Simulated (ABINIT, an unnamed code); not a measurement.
**A GW run on SrGaSiH (P3m1) in ABINIT, with inputs changed**

What do changed inputs do to GW on SrGaSiH (P3m1)?

Program: ABINIT 10.8.3. Level of theory: LDA and many-body steps on it, plane waves. Results are calculated unless marked as measured.

**1. The structure**

It takes space group P3m1 (No. 156, trigonal). The conventional cell has a = 4.188 Å, b = 4.188 Å, c = 5.003 Å, α = 90.00°, β = 90.00°, γ = 120.00°. Nearest to Sr lie 3 H at 2.47 Å and 3 Si at 3.28 Å and 3 Ga at 3.31 Å. Ga has 1 H at 1.77 Å and 3 Si at 2.47 Å nearest. Nearest to Si lie 3 Ga at 2.47 Å and 3 Sr at 3.28 Å and 3 H at 3.33 Å. Nearest to H lie 1 Ga at 1.77 Å and 3 Sr at 2.47 Å. Farther neighbours are not listed.

The cell and positions come from the Crystallography Open Database and are kept as given unless a step says otherwise.

**2. Screening, 3×3×2 mesh, 68 bands, screening to 114.3 eV**

This step: ABINIT 10.8.3; RPA screening on LDA, plane waves, norm-conserving pseudopotentials.

The RPA dielectric matrix is built and inverted for each q.

Input file run.abi:

```
acell 3*1.0 Angstrom
rprim 
  4.188100000006 -0.000000000001 0.000000000000
  -2.094050000002 3.627000993595 0.000000000000
  0.000000000000 0.000000000000 5.002500000000
ntypat 4
znucl 38 31 14 1
natom 4
typat 1 2 3 4
xred 
  0.000000000000 0.000000000000 0.000000000000
  0.666666666667 0.333333333333 0.549400000000
  0.333333333333 0.666666666667 0.444400000000
  0.666666666667 0.333333333333 0.903100000000
pp_dirpath "pseudos"
pseudos "Sr.upf, Ga.upf, Si.upf, H.upf"
ecut 45
ngkpt 3 3 2
nshiftk 1
shiftk 0 0 0
kptopt 1
chksymbreak 0
istwfk *1
occopt 1
irdwfk 1
optdriver 3
nband 68
ecuteps 4.2
inclvkb 2
awtr 1
symchi 1
indata_prefix "in"
outdata_prefix "out"
tmpdata_prefix "tmp"
```

Launch:

```console
> OMP_NUM_THREADS=1 mpirun -n 4 abinit run.abi > log
```

What it wrote:

```text
.Version 10.8.3 of ABINIT. v10.8.2 released Aug 2026.

 Symmetries : space group P3 m 1 (#156); Bravais hP (primitive hexag.)
[... echo of the input left out ...]
== DATASET  1 ==================================================================
-   mpi_nproc: 4, omp_nthreads: 1 (-1 if OMP is not activated)

--- !DatasetInfo
iteration_state: {dtset: 1, }
dimensions: {natom: 4, nkpt: 6, mband: 68, nsppol: 1, nspinor: 1, nspden: 1, mpw: 7415, }
cutoff_energies: {ecut:  45.0, pawecutdg:  -1.0, }
electrons: {nelect:   3.60000000E+01, charge:   0.00000000E+00, occopt:   1.00000000E+00, tsmear:   1.00000000E-02, }

 SCREENING: Calculation of the susceptibility and dielectric matrices

 Based on a program developped by R.W. Godby, V. Olevano, G. Onida, and L. Reining.
 Incorporated in ABINIT by V. Olevano, G.-M. Rignanese, and M. Torrent.
.Using double precision arithmetic ; gwpc =  8

[... cell and pseudopotentials left out ...]
--------------------------------------------------------------------------------

 ==== K-mesh for the wavefunctions ====
 Number of points in the irreducible wedge :     6
[... list of points left out ...]
 Together with  6 symmetry operations and time-reversal symmetry
 yields    18 points in the full Brillouin Zone.

 ==== Q-mesh for the screening function ====
 Number of points in the irreducible wedge :     6
[... list of points left out ...]
 Together with  6 symmetry operations and time-reversal symmetry
 yields    18 points in the full Brillouin Zone.

 setmesh: FFT mesh size selected  =    27x   27x   40
          total number of points  =        29160

 vcoul_init : cutoff-mode = AUXILIARY_FUNCTION
 q-points for optical limit:   1
     1)      0.000010    0.000020    0.000030

- screening: taking advantage of time-reversal symmetry
- Maximum band index for partially occupied states nbvw = 18
- Remaining bands to be divided among processors   nbcw = 50
- Number of bands treated by each node ~12

 Number of electrons calculated from density =   36.0000; Expected =   36.0000
 average of density, n =  0.070203
 r_s =    1.5038
 omega_plasma =   25.5583 [eV]

 calculating chi0 at frequencies [eV] :
  1    0.000000E+00    0.000000E+00
  2    0.000000E+00    2.555834E+01

--------------------------------------------------------------------------------
  q-point number  1        q = ( 0.000000, 0.000000, 0.000000) [r.l.u.]
--------------------------------------------------------------------------------
[... chi0 elements left out ...]
 For q-point:  0.000010 0.000020 0.000030
  dielectric constant =  41.3595
  dielectric constant without local fields =  45.8927

  Average fulfillment of the sum rule on Im[epsilon] for q-point    1 :     39.13  [%]
[... wings left out ...]
  q-point number  2        q = ( 0.333333, 0.000000, 0.000000) [r.l.u.]
--------------------------------------------------------------------------------
[... chi0 elements left out ...]
  Average fulfillment of the sum rule on Im[epsilon] for q-point    2 :     44.89  [%]

 [... 4 further q-points ...]
```

It took 17 s on 4 MPI ranks of Arm Neoverse V1, shared host; peak memory 0.83 GiB; 67 s of CPU time.

This step gave:

| Property | Result |
| --- | --- |
| ε∞ with local fields, on this mesh, along the program's q direction | 41.36 |
| the same without local fields | 45.89 |
| plasma frequency | 25.56 eV |
| plane waves in the screening matrix | 225 |

Local fields lower ε∞ by 10 %. On a Γ-centred mesh this coarse the value itself is usually too large, while a short band sum pulls it down.

**3. Base**

The self-energy is evaluated for the states that the input lists, and the levels follow from it, in one-shot runs by the linearised quasiparticle equation.

This step: G0W0 on LDA, plane waves, norm-conserving pseudopotentials.

run.abi, as its differences from that of step 2:

```diff
@@ -25,8 +25,19 @@
 irdwfk 1
-optdriver 3
+optdriver 4
 nband 68
+gwcalctyp 0
+ecutsigx 45
+symsigma 1
+nkptgw 3
+kptgw 
+  0.0000000000 0.0000000000 0.5000000000
+  0.3333333333 0.3333333333 0.0000000000
+  0.0000000000 0.0000000000 0.0000000000
+bdgw 
+  16 21
+  17 20
+  17 21
 ecuteps 4.2
-inclvkb 2
-awtr 1
-symchi 1
+irdscr 1
+ppmodel 1
 indata_prefix "in"
```

What it wrote:

```text
.Version 10.8.3 of ABINIT. v10.8.2 released Aug 2026.

 Symmetries : space group P3 m 1 (#156); Bravais hP (primitive hexag.)
[... echo of the input left out ...]
== DATASET  1 ==================================================================
-   mpi_nproc: 4, omp_nthreads: 1 (-1 if OMP is not activated)

--- !DatasetInfo
iteration_state: {dtset: 1, }
dimensions: {natom: 4, nkpt: 6, mband: 68, nsppol: 1, nspinor: 1, nspden: 1, mpw: 7415, }
cutoff_energies: {ecut:  45.0, pawecutdg:  -1.0, }
electrons: {nelect:   3.60000000E+01, charge:   0.00000000E+00, occopt:   1.00000000E+00, tsmear:   1.00000000E-02, }

 SIGMA: Calculation of the GW corrections

 Based on a program developped by R.W. Godby, V. Olevano, G. Onida, and L. Reining.
 Incorporated in ABINIT by V. Olevano, G.-M. Rignanese, and M. Torrent.
.Using double precision arithmetic ; gwpc =  8

[... cell and pseudopotentials left out ...]
--------------------------------------------------------------------------------

 ==== K-mesh for the wavefunctions ====
 Number of points in the irreducible wedge :     6
[... list of points left out ...]
 Together with  6 symmetry operations and time-reversal symmetry
 yields    18 points in the full Brillouin Zone.

 ==== Q-mesh for screening function ====
 Number of points in the irreducible wedge :     6
[... list of points left out ...]
 Together with  6 symmetry operations and time-reversal symmetry
 yields    18 points in the full Brillouin Zone.

 vcoul_init : cutoff-mode = AUXILIARY_FUNCTION
 q-points for optical limit:   1
     1)      0.000010    0.000020    0.000030
 setmesh: FFT mesh size selected  =    45x   45x   60
          total number of points  =       121500

 Number of electrons calculated from density =   36.0000; Expected =   36.0000
 average of density, n =  0.070203
 r_s =    1.5038
 omega_plasma =   25.5583 [eV]

 === KS Band Gaps ===
  >>>> For spin  1
   Minimum direct gap =   0.8800 [eV], located at k-point      :   0.0000  0.0000  0.5000
   Fundamental gap    =   0.6674 [eV], Top of valence bands at :   0.0000  0.0000  0.5000
                                       Bottom of conduction at :   0.3333  0.3333  0.0000
 SIGMA fundamental parameters:
 PLASMON POLE MODEL  1
 number of plane-waves for SigmaX                 7415
 number of plane-waves for SigmaC and W            225
 number of plane-waves for wavefunctions          7415
 number of bands                                    68
 number of independent spin polarizations            1
 number of spinorial components                      1
 number of k-points in IBZ                           6
 number of q-points in IBZ                           6
 number of symmetry operations                       6
 number of k-points in BZ                           18
 number of q-points in BZ                           18
 number of frequencies for dSigma/dE                 9
 frequency step for dSigma/dE [eV]                0.25
 number of omega for Sigma on real axis              0
 max omega for Sigma on real axis  [eV]           0.00
 zcut for avoiding poles [eV]                     0.10

 EPSILON^-1 parameters (SCR file):
 dimension of the eps^-1 matrix on file            225
 dimension of the eps^-1 matrix used               225
 number of plane-waves for wavefunctions          7415
 number of bands                                    68
 number of q-points in IBZ                           6
 number of frequencies                               2
 number of real frequencies                          1
 number of imag frequencies                          1

 matrix elements of self-energy operator (all in [eV])

 Perturbative Calculation

--- !SelfEnergy_ee
iteration_state: {dtset: 1, }
kpoint     : [   0.000,    0.000,    0.500, ]
spin       : 1
KS_gap     :    0.880
QP_gap     :    1.731
Delta_QP_KS:    0.851
data: !SigmaeeData |
     Band     E0 <VxcDFT>   SigX SigC(E0)      Z dSigC/dE  Sig(E)    E-E0       E
       16   5.890 -11.718 -13.136   1.445   0.776  -0.289 -11.697   0.021   5.911
       17   5.890 -11.718 -13.136   1.445   0.776  -0.289 -11.697   0.021   5.911
       18   6.154 -10.795 -12.022   1.115   0.775  -0.290 -10.881  -0.086   6.067
       19   7.034 -12.260  -7.595  -3.682   0.777  -0.286 -11.496   0.764   7.798
       20   7.826 -10.740  -6.174  -3.655   0.790  -0.266 -10.021   0.719   8.545
       21   7.826 -10.740  -6.174  -3.655   0.790  -0.266 -10.021   0.719   8.545

--- !SelfEnergy_ee
iteration_state: {dtset: 1, }
kpoint     : [   0.333,    0.333,    0.000, ]
spin       : 1
KS_gap     :    1.565
QP_gap     :    2.155
Delta_QP_KS:    0.589
data: !SigmaeeData |
     Band     E0 <VxcDFT>   SigX SigC(E0)      Z dSigC/dE  Sig(E)    E-E0       E
[...]
--- !SelfEnergy_ee
iteration_state: {dtset: 1, }
kpoint     : [   0.000,    0.000,    0.000, ]
spin       : 1
KS_gap     :    1.462
QP_gap     :    2.003
Delta_QP_KS:    0.541
data: !SigmaeeData |
     Band     E0 <VxcDFT>   SigX SigC(E0)      Z dSigC/dE  Sig(E)    E-E0       E
[...]
19   6.905 -11.241  -6.919  -3.544   0.779  -0.283 -10.635   0.606   7.511
       20   9.244 -10.669  -6.003  -3.960   0.778  -0.285 -10.119   0.549   9.794
       21   9.244 -10.669  -6.003  -3.960   0.778  -0.285 -10.119   0.549   9.794

== END DATASET(S) ==============================================================
================================================================================

 -outvars: echo values of variables after computation  --------
           etotal      0.0000000000E+00
            nband          68
             nkpt           6
          spgroup         156
 [... the other variables as echoed above ...]

 Calculation completed.
```

The job ended after 9.4 s (4 MPI ranks; peak memory 0.66 GiB; 37 s of CPU time).

This step gave:

| Item | Value |
| --- | --- |
| G0W0 gap on the points computed | 1.299 eV |
| starting gap on the mesh | 0.6675 eV |
| k of the valence top | 0, 0, 0.5 |
| k of the conduction bottom | 0.3333, 0.3333, 0 |
| Z at the valence top | 0.775 |
| Z at the conduction bottom | 0.793 |
| least direct G0W0 gap on the computed points | 1.731 eV |

The gap on the mesh goes from 0.67 eV to 1.30 eV, a correction of +0.63 eV.

**4. Broadening of the poles**

run.abi, as its differences from that of step 3:

```diff
@@ -42,2 +42,3 @@
 ppmodel 1
+zcut 1.0 eV
 indata_prefix "in"
```

What it wrote:

```text
.Version 10.8.3 of ABINIT. v10.8.2 released Aug 2026.

 Symmetries : space group P3 m 1 (#156); Bravais hP (primitive hexag.)
[... echo of the input left out ...]
== DATASET  1 ==================================================================
-   mpi_nproc: 4, omp_nthreads: 1 (-1 if OMP is not activated)

--- !DatasetInfo
iteration_state: {dtset: 1, }
dimensions: {natom: 4, nkpt: 6, mband: 68, nsppol: 1, nspinor: 1, nspden: 1, mpw: 7415, }
cutoff_energies: {ecut:  45.0, pawecutdg:  -1.0, }
electrons: {nelect:   3.60000000E+01, charge:   0.00000000E+00, occopt:   1.00000000E+00, tsmear:   1.00000000E-02, }

 SIGMA: Calculation of the GW corrections

 Based on a program developped by R.W. Godby, V. Olevano, G. Onida, and L. Reining.
 Incorporated in ABINIT by V. Olevano, G.-M. Rignanese, and M. Torrent.
.Using double precision arithmetic ; gwpc =  8

[... cell and pseudopotentials left out ...]
--------------------------------------------------------------------------------

 ==== K-mesh for the wavefunctions ====
 Number of points in the irreducible wedge :     6
[... list of points left out ...]
 Together with  6 symmetry operations and time-reversal symmetry
 yields    18 points in the full Brillouin Zone.

 ==== Q-mesh for screening function ====
 Number of points in the irreducible wedge :     6
[... list of points left out ...]
 Together with  6 symmetry operations and time-reversal symmetry
 yields    18 points in the full Brillouin Zone.

 vcoul_init : cutoff-mode = AUXILIARY_FUNCTION
 q-points for optical limit:   1
     1)      0.000010    0.000020    0.000030
 setmesh: FFT mesh size selected  =    45x   45x   60
          total number of points  =       121500

 Number of electrons calculated from density =   36.0000; Expected =   36.0000
[...]
number of plane-waves for wavefunctions          7415
 number of bands                                    68
 number of q-points in IBZ                           6
 number of frequencies                               2
 number of real frequencies                          1
 number of imag frequencies                          1

 matrix elements of self-energy operator (all in [eV])

 Perturbative Calculation

--- !SelfEnergy_ee
iteration_state: {dtset: 1, }
kpoint     : [   0.000,    0.000,    0.500, ]
spin       : 1
KS_gap     :    0.880
QP_gap     :    1.731
Delta_QP_KS:    0.851
data: !SigmaeeData |
     Band     E0 <VxcDFT>   SigX SigC(E0)      Z dSigC/dE  Sig(E)    E-E0       E
       16   5.890 -11.718 -13.136   1.445   0.776  -0.289 -11.697   0.021   5.911
       17   5.890 -11.718 -13.136   1.445   0.776  -0.289 -11.697   0.021   5.911
       18   6.154 -10.795 -12.022   1.115   0.775  -0.290 -10.882  -0.086   6.067
[...]
--- !SelfEnergy_ee
iteration_state: {dtset: 1, }
kpoint     : [   0.333,    0.333,    0.000, ]
spin       : 1
KS_gap     :    1.565
QP_gap     :    2.155
Delta_QP_KS:    0.589
data: !SigmaeeData |
     Band     E0 <VxcDFT>   SigX SigC(E0)      Z dSigC/dE  Sig(E)    E-E0       E
[...]
--- !SelfEnergy_ee
iteration_state: {dtset: 1, }
kpoint     : [   0.000,    0.000,    0.000, ]
spin       : 1
KS_gap     :    1.462
QP_gap     :    2.003
Delta_QP_KS:    0.541
data: !SigmaeeData |
     Band     E0 <VxcDFT>   SigX SigC(E0)      Z dSigC/dE  Sig(E)    E-E0       E
[...]
20   9.244 -10.669  -6.003  -3.959   0.778  -0.285 -10.119   0.550   9.794
       21   9.244 -10.669  -6.003  -3.959   0.778  -0.285 -10.119   0.550   9.794

== END DATASET(S) ==============================================================
================================================================================

 -outvars: echo values of variables after computation  --------
           etotal      0.0000000000E+00
            nband          68
             nkpt           6
          spgroup         156
 [... the other variables as echoed above ...]

 Calculation completed.
```

Run time: 9.4 s. Hardware: 4 MPI ranks; peak memory 0.66 GiB; 37 s of CPU time.

Numbers from this step:

```
G0W0 gap on the points computed              : 1.299 eV
starting gap on the mesh                     : 0.6675 eV
k of the valence top                         : 0, 0, 0.5
k of the conduction bottom                   : 0.3333, 0.3333, 0
Z at the valence top                         : 0.775
Z at the conduction bottom                   : 0.793
least direct G0W0 gap on the computed points : 1.731 eV
```

Against G0W0 in ABINIT (3×3×2 mesh, 68 bands, screening to 114.3 eV, Godby-Needs plasmon pole), the gap moves by +0.000 eV.

[end of part 1 of 2]

[Paths, hosts, dates, memory and timing lines, banners, echoed tables and standing remarks are left out of the program output.]

[Logs are printed without paths, hosts, clocks, repeated set-up lines and the standing remarks that a program may print on its own settings, such as how far it seeks lower states.]

[Runs of the session that timed out or met a known fault of the program may be left out.]

[Hosts, paths, dates, database ids (printed as entryN), source tags and the programs' standing remarks are cut or masked in the printed files.]

[G0W0 gaps are taken among the corrected bands and points alone; a level outside them can change the order at an edge.]

[Where the unnamed code stands beside ABINIT at settings called matched, ABINIT's density can come from a denser mesh and the files from another edition; pairs whose starting gaps differed by over 0.03 eV were left out, so agreement reads better than it is.]
